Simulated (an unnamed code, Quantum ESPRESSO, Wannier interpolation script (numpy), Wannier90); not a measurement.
**MnPd: anisotropy of the anomalous Hall effect**

The moments of MnPd are set along different axes. Does the Hall vector follow them, and does its size change?

Program: the unnamed code. Level of theory: PBE, plane waves, spinors with spin–orbit coupling; Wannier interpolation. Results are calculated unless marked as measured.

Most raw output is cut from this account.

**1. Starting point**

It takes space group P4/mmm (No. 123, tetragonal). Conventional cell: a = 2.877 Å, b = 2.877 Å, c = 3.585 Å, α = 90.00°, β = 90.00°, γ = 90.00°. Mn has 8 Pd at 2.71 Å and 4 Mn at 2.88 Å nearest. Pd has 8 Mn at 2.71 Å and 4 Pd at 2.88 Å nearest. Farther neighbours are not listed.

The cell is taken from the Crystallography Open Database. 

**2. The state with spin–orbit coupling, the unnamed code**

Anomalous and spin Hall currents need spin–orbit coupling here, so the states are spinors from the start. The run fixes the density and the energy scale for the windows of the Wannier step. With the coupling on, the direction of the moments lowers the symmetry and decides which components may be finite. A path through the zone is solved too, as a test for the model.

Starting order: parallel moments, majority spin along (0.00, 0.00, 1.00).

The input, input.yaml:

```yaml
crystal:
  lattice:
    - [2.877, 0.0, 0.0]
    - [0.0, 2.877, 0.0]
    - [0.0, 0.0, 3.585]
  atoms:
    - { symbol: Mn, position: [0.0, 0.0, 0.0], spin: 3.5, spin_axis: [0.0, 0.0, 1.0] }
    - { symbol: Pd, position: [0.5, 0.5, 0.5] }
kpoints:
  mp_grid: { grid: [7, 7, 6] }
  band_path:
    path:
      - [0.0, 0.0, 0.0]
      - [0.0, 0.5, 0.0]
      - [0.5, 0.5, 0.0]
      - [0.0, 0.0, 0.0]
      - [0.0, 0.0, 0.5]
      - [0.0, 0.5, 0.5]
    npoints: 15
scf:
  occupations: { method: fermi_dirac, width: 0.05 }
  n_extra_bands: 21
  max_iter: 120
hamiltonian:
  xc: pbe
  pseudopotentials: { kind: nc_fr }
magnetization:
  noncollinear: true
  spin_orbit: true
basis:
  ecutwfc: 1040.0
output:
  write_bands: true
  eigenvalues: true
checkpoint:
  write: ck
```

Command:

```
> dft run input.yaml --threads 2 --pin off --max-ram 6144MiB --backend cpu --events-out ev --progress --plain --runs-dir out
```

It took 51 s on 2 threads of Arm Neoverse V2, shared host; peak memory 0.66 GiB.

This step gave:

```yaml
fermi_energy: 17.51 eV
magnetization: 4.390 μB
```

The run ends ferromagnetic, in the typed pattern.

The cutoff lies under the one recommended for these potentials, to save time; total energies need not be converged at it.

**3. Wannier functions**

The dense sums are done on a tight-binding model made from this coarse mesh. The frozen window covers the Fermi energy, where the model has to be best; the outer window reaches high to give the trial orbitals states to project on.

Trial orbitals: Mn 4s, Mn 4p, Mn 3d, Pd 5s, Pd 5p and Pd 4d (36 spinor functions). The windows are counted from the Fermi energy of the run before: outer to 41.2 eV above it, frozen to 3.0 eV.

input.yaml, the sections that differ from step 2:

```yaml
kpoints:
  mp_grid: { grid: [7, 7, 6] }
checkpoint:
  read: ck
  post_process_only: true
output:
  wannier:
    kmesh: [5, 5, 4]
    projections:
      - { species: Mn, l: s, shell: 4 }
      - { species: Mn, l: p, shell: 4 }
      - { species: Mn, l: d, shell: 3 }
      - { species: Pd, l: s, shell: 5 }
      - { species: Pd, l: p, shell: 5 }
      - { species: Pd, l: d, shell: 4 }
    seedname: w
    disentanglement:
      window: [9.36, 58.71]
      frozen_window: [9.36, 20.51]
      conv_tol: 1.0e-07
      mix: 1.0
    minimise: true
    conv_tol: 1.0e-05
    max_iter: 1500
    write_tb: true
    ahc: { kmesh: [15, 15, 12], sigma_tolerance_s_per_cm: 25.0 }
# crystal, scf, hamiltonian, magnetization, basis: as in step 2
```

Run time: 2.4 min. Hardware: 2 threads; peak memory 1.4 GiB.

This step gave:

```yaml
gauge_invariant_spread: 24.88 Å²
total_spread: 31.16 Å²
line_searches_of_the_spread: 55
subspace_iterations: 95
mean_miss_of_frozen_states_between_mesh_points: 0.004667 eV
```

The run warns that some states missed the solver's threshold; the test on the path below shows whether that reached the model.

**4. Sums over the zone**

The Berry curvature peaks sharply where spin–orbit coupling splits states near the Fermi energy, so the sum is repeated on finer meshes, and a temperature smooths the occupation step.

A script picks the subspace from the projections, lowers the spread by a short descent, and takes spin and orbital operators from the orthonormalised projections. Pairs of states closer than 0.02 eV are damped in the spin and orbital sums (the key broadening serves the optics alone). Meshes are rounded to multiples of the Wannier mesh, and the results are averaged over the point group, which imposes its zeros and equalities. The tops of the windows are set anew from the energies on the Wannier mesh. Vectors are given as (σ_yz, σ_zx, σ_xy). The axis is that of the majority spin, which the programs print as a positive magnetization (up less down electrons); the magnetic moment of electrons points against their spin, so papers that count along it give the other sign.

The input, berry.in:

```
seed = w
model = projections
fermi_energy = 17.50622
temperature = 100
threads = 2
electrons = 17
moments = 0.000 0.000 3.690  -0.000 0.000 0.365
meshes = 20 20 16  40 40 32  60 60 48
reduce_mesh = true
outer_window = 9.36 57.70
frozen_window = 9.36 20.51
subspace_iterations = 15
spread_steps = 150
start = atomic
broadening = 0.2
plane = -0.5 -0.0 -0.5  1 0 0  0 0 1
plane_points = 61
node_window = 0.2
node_mesh = 14
tight_binding_limit = true
bands_file = bands.tsv
path = 0 0 0  0 0.5 0  0.5 0.5 0  0 0 0  0 0 0.5  0 0.5 0.5
check_window = 1.5
```

Command:

```
> python berry.py berry.in
```

The job ended after 74 s (2 threads; peak memory 0.43 GiB).

The model follows the run's bands within 1.5 eV of the Fermi energy to 17 meV r.m.s. and 147 meV at worst, inside the 50 and 400 meV that were set as limits.

On the meshes from coarse to fine the Hall conductivity along the spin axis at 100 K reads -452, -309 and -295 S/cm. The last step changes it by about 5 %.

On the meshes from coarse to fine the spin Hall component z:xy at 100 K reads 30, 13 and -2 (hbar/e) S/cm. The value is small, and the last step changes it by about 15.

T = 100 K, mesh [60, 60, 48]. The anomalous Hall conductivity, xy by shift of the Fermi energy, zero at the neutral filling:

shift of the Fermi energy (eV), anomalous Hall conductivity, xy (S/cm) and a bar from the least value:
```
    -1.50      -1077 ##################
    -1.40       -667 #####################
    -1.30      -2982 
    -1.20      -2400 #####
    -1.10      -1504 ##############
    -1.00      -1429 ##############
    -0.90      -1077 ##################
    -0.80       -722 #####################
    -0.65       -206 ##########################
    -0.55       -269 #########################
    -0.45       -250 #########################
    -0.35       -342 ########################
    -0.25       -261 #########################
    -0.15       -354 ########################
    -0.05       -824 ####################
     0.00       -296 #########################
     0.05       -118 ###########################
     0.15       -297 #########################
     0.25       -132 ##########################
     0.35       -397 ########################
     0.45       -449 #######################
     0.55       -593 ######################
     0.65       -687 #####################
     0.80        256 ##############################
     0.90        210 ##############################
     1.00       -302 #########################
     1.10       -562 ######################
     1.20       -135 ##########################
     1.30       -154 ##########################
     1.40       -452 #######################
     1.50       -261 #########################
```

T = 100 K, mesh [60, 60, 48]. Table of spin Hall conductivity, z:xy by shift of the Fermi energy, zero at the neutral filling:

shift of the Fermi energy (eV), spin Hall conductivity, z:xy ((hbar/e) S/cm) and a bar from the least value:
```
    -1.50        578 ##################
    -1.40        809 ########################
    -1.30       1014 ##############################
    -1.20        861 ##########################
    -1.10        819 #########################
    -1.00        949 ############################
    -0.90        743 #######################
    -0.80        547 #################
    -0.65        271 ##########
    -0.55        224 ########
    -0.45        155 #######
    -0.35         72 ####
    -0.25         69 ####
    -0.15         28 ###
    -0.05          5 ###
     0.00         -2 ##
     0.05        -31 ##
     0.15          2 ##
     0.25        -28 ##
     0.35          4 ##
     0.45         48 ####
     0.55         -3 ##
     0.65        -87 
     0.80        321 ###########
     0.90        399 #############
     1.00         66 ####
     1.10         93 #####
     1.20         -8 ##
     1.30         -6 ##
     1.40        119 ######
     1.50         18 ###
```

**5. Self-consistent run, the unnamed code**

The moments are set along another axis, and the chain is run anew.

Starting order: parallel moments, majority spin along (1.00, 0.00, 0.00).

input.yaml, the sections that differ from step 3:

```yaml
crystal:
  lattice:
    - [2.877, 0.0, 0.0]
    - [0.0, 2.877, 0.0]
    - [0.0, 0.0, 3.585]
  atoms:
    - { symbol: Mn, position: [0.0, 0.0, 0.0], spin: 3.5, spin_axis: [1.0, 0.0, 0.0] }
    - { symbol: Pd, position: [0.5, 0.5, 0.5] }
kpoints:
  mp_grid: { grid: [7, 7, 6] }
  band_path:
    path:
      - [0.0, 0.0, 0.0]
      - [0.0, 0.5, 0.0]
      - [0.5, 0.5, 0.0]
      - [0.0, 0.0, 0.0]
      - [0.0, 0.0, 0.5]
      - [0.0, 0.5, 0.5]
    npoints: 15
output:
  write_bands: true
  eigenvalues: true
checkpoint:
  write: ck
# scf, hamiltonian, magnetization, basis: as in step 3
```

Command:

```
> dft run input.yaml --threads 2 --pin off --max-ram 6144MiB --backend cpu --events-out ev --progress --plain --runs-dir out
```

The job ended after 70 s (2 threads; peak memory 0.73 GiB; 2.3 min of CPU time).

Numbers from this step:

```yaml
fermi_energy: 17.51 eV
magnetization: 4.389 μB
```

The run ends ferromagnetic, in the typed pattern.

**6. Overlaps and projections**

The Wannier step is made anew for this run.

Trial orbitals: Mn 4s, Mn 4p, Mn 3d, Pd 5s, Pd 5p and Pd 4d (36 spinor functions). The windows are counted from the Fermi energy of the run before: outer to 41.2 eV above it, frozen to 3.0 eV.

input.yaml, the sections that differ from step 5:

```yaml
kpoints:
  mp_grid: { grid: [7, 7, 6] }
checkpoint:
  read: ck
  post_process_only: true
output:
  wannier:
    kmesh: [5, 5, 4]
    projections:
      - { species: Mn, l: s, shell: 4 }
      - { species: Mn, l: p, shell: 4 }
      - { species: Mn, l: d, shell: 3 }
      - { species: Pd, l: s, shell: 5 }
      - { species: Pd, l: p, shell: 5 }
      - { species: Pd, l: d, shell: 4 }
    seedname: w
    disentanglement: { window: [9.36, 58.71], frozen_window: [9.36, 20.51] }
# crystal, scf, hamiltonian, magnetization, basis: as in step 5
```

It took 2.5 min on 2 threads; peak memory 1.4 GiB; 5 min of CPU time.

The run warns that some states missed the solver's threshold; the test on the path below shows whether that reached the model.

The run wrote the overlaps, projections and energies for the next step.

**7. Interpolation on dense meshes**

The script again builds its own model from the overlaps and sums it.

The input, berry.in:

```
seed = w
model = projections
fermi_energy = 17.50610
temperature = 100
threads = 2
electrons = 17
moments = 3.690 -0.000 -0.000  0.365 0.000 -0.000
meshes = 15 15 12  35 35 28  55 55 44
reduce_mesh = true
outer_window = 9.36 57.62
frozen_window = 9.36 20.51
subspace_iterations = 15
spread_steps = 150
start = atomic
broadening = 0.2
plane = -0.5 -0.5 -0.0  1 0 0  0 1 0
plane_points = 61
node_window = 0.2
node_mesh = 14
tight_binding_limit = true
bands_file = bands.tsv
path = 0 0 0  0 0.5 0  0.5 0.5 0  0 0 0  0 0 0.5  0 0.5 0.5
check_window = 1.5
```

Command:

```
> python berry.py berry.in
```

Wall time 66 s (2 threads); peak memory 0.43 GiB; 1.9 min of CPU time.

The model follows the run's bands within 1.5 eV of the Fermi energy to 17 meV r.m.s. and 101 meV at worst, inside the 50 and 400 meV that were set as limits.

On the meshes from coarse to fine the Hall conductivity along the spin axis at 100 K reads -192, -220 and -217 S/cm. The last step changes it by about 1 %.

On the meshes from coarse to fine the spin Hall component x:yz at 100 K reads 43, -13 and -9 (hbar/e) S/cm. The value is small, and the last step changes it by about 4.

T = 100 K, mesh [55, 55, 44]. Anomalous Hall conductivity, yz against shift of the Fermi energy, zero at the neutral filling:

shift of the Fermi energy (eV), anomalous Hall conductivity, yz (S/cm) and a bar from the least value:
```
    -1.50       -754 ###################
    -1.35      -2020 
    -1.20      -1264 ###########
    -1.05       -836 ##################
    -0.95       -739 ###################
    -0.80       -357 #########################
    -0.65       -275 ##########################
    -0.50        -87 #############################
    -0.35       -151 ############################
    -0.20       -390 #########################
    -0.05       -237 ###########################
     0.00       -217 ###########################
     0.05       -154 ############################
     0.20        -41 ##############################
     0.35        -43 ##############################
     0.50       -127 #############################
     0.65       -251 ###########################
     0.80       -179 ############################
     0.95       -207 ###########################
     1.05       -453 ########################
     1.20       -558 ######################
     1.35       -481 #######################
     1.50       -327 ##########################
```

T = 100 K, mesh [55, 55, 44]. The spin Hall conductivity, x:yz by shift of the Fermi energy, zero at the neutral filling:

```
shift of the Fermi energy (eV)  spin Hall conductivity, x:yz ((hbar/e) S/cm)
                         -1.50                                           463
                         -1.40                                           852
                         -1.30                                          1034
                         -1.20                                           719
                         -1.10                                           692
                         -1.00                                           752
                         -0.90                                           524
                         -0.80                                           401
                         -0.65                                           228
                         -0.55                                           180
                         -0.45                                           114
                         -0.35                                          51.3
                         -0.25                                           -83
                         -0.15                                         -47.7
                         -0.05                                          -8.7
                          0.00                                          -8.8
                          0.05                                         -13.6
                          0.15                                          17.7
                          0.25                                          27.5
                          0.35                                          27.4
                          0.45                                         -11.1
                          0.55                                          -4.3
                          0.65                                          45.2
                          0.80                                         -24.3
                          0.90                                         -29.2
                          1.00                                          19.2
                          1.10                                          83.4
                          1.20                                          33.6
                          1.30                                         -69.7
                          1.40                                          27.1
                          1.50                                         -23.7
```

**8. Trends**

```
                          run  Hall conductivity along the spin axis (S/cm)  miss along the path near the Fermi energy, r.m.s. (eV)  Hall vector (S/cm)  core-minutes
spin along (0.00, 0.00, 1.00)                                          -295                                                  0.0171        (0, 0, -295)           9.0
spin along (1.00, 0.00, 0.00)                                          -217                                                  0.0171        (-217, 0, 0)           9.6
```

**9. Outcome**

```yaml
hall_conductivity_along_the_spin_axis_spin_along_0p00_0p00_1p00: -295 S/cm, in doubt
hall_conductivity_along_the_spin_axis_spin_along_1p00_0p00_0p00: -217 S/cm
```

What this shows: The part along the spin axis is -295 and -217 S/cm for the axes in turn, a spread of 26 % of the largest, against a last mesh step of up to 14 S/cm. In doubt for spin along (0.00, 0.00, 1.00): the Hall value (on a common mesh another Wannier model of this state gives 68.3 against -309 for one component) and the spin Hall value (its sign changes between the meshes; on the coarsest mesh the averaging over the point group removed a part that isn't small against it). In doubt for spin along (1.00, 0.00, 0.00): the spin Hall value (the coarsest mesh lies far off, so two meshes alone agree; on the coarsest mesh the averaging over the point group removed a part that isn't small against it). Some of the Wannier steps also ran the program's own minimisation, which adds to their cost and isn't used in the sums. The free energy is lowest for spin along (0.00, 0.00, 1.00), by 0.061 meV a cell; on these meshes that difference is a rough guide at best. Only the intrinsic part is computed; wherever there are carriers, scattering adds side-jump and skew parts of either sign. The typed magnetic state was kept; it was not shown to be the lowest, and a real sample may order otherwise.

[Logs and program files are shortened in this print: banners, set-up blocks, solver, clock and traceback lines can be left out without a mark of their own.]

[Logs are printed without paths, hosts, clocks, repeated set-up lines and the standing remarks that a program may print on its own settings, such as how far it seeks lower states.]

[Hosts, paths, dates, database ids (printed as entryN), source tags and the programs' standing remarks are cut or masked in the printed files.]

[Where a cell is said to come from a database of computed structures, the database is the Materials Project.]

[Lattice constants of own cells that a recipe calls measured were typed without a cited source.]

[This study's Quantum ESPRESSO runs used version 7.5.]
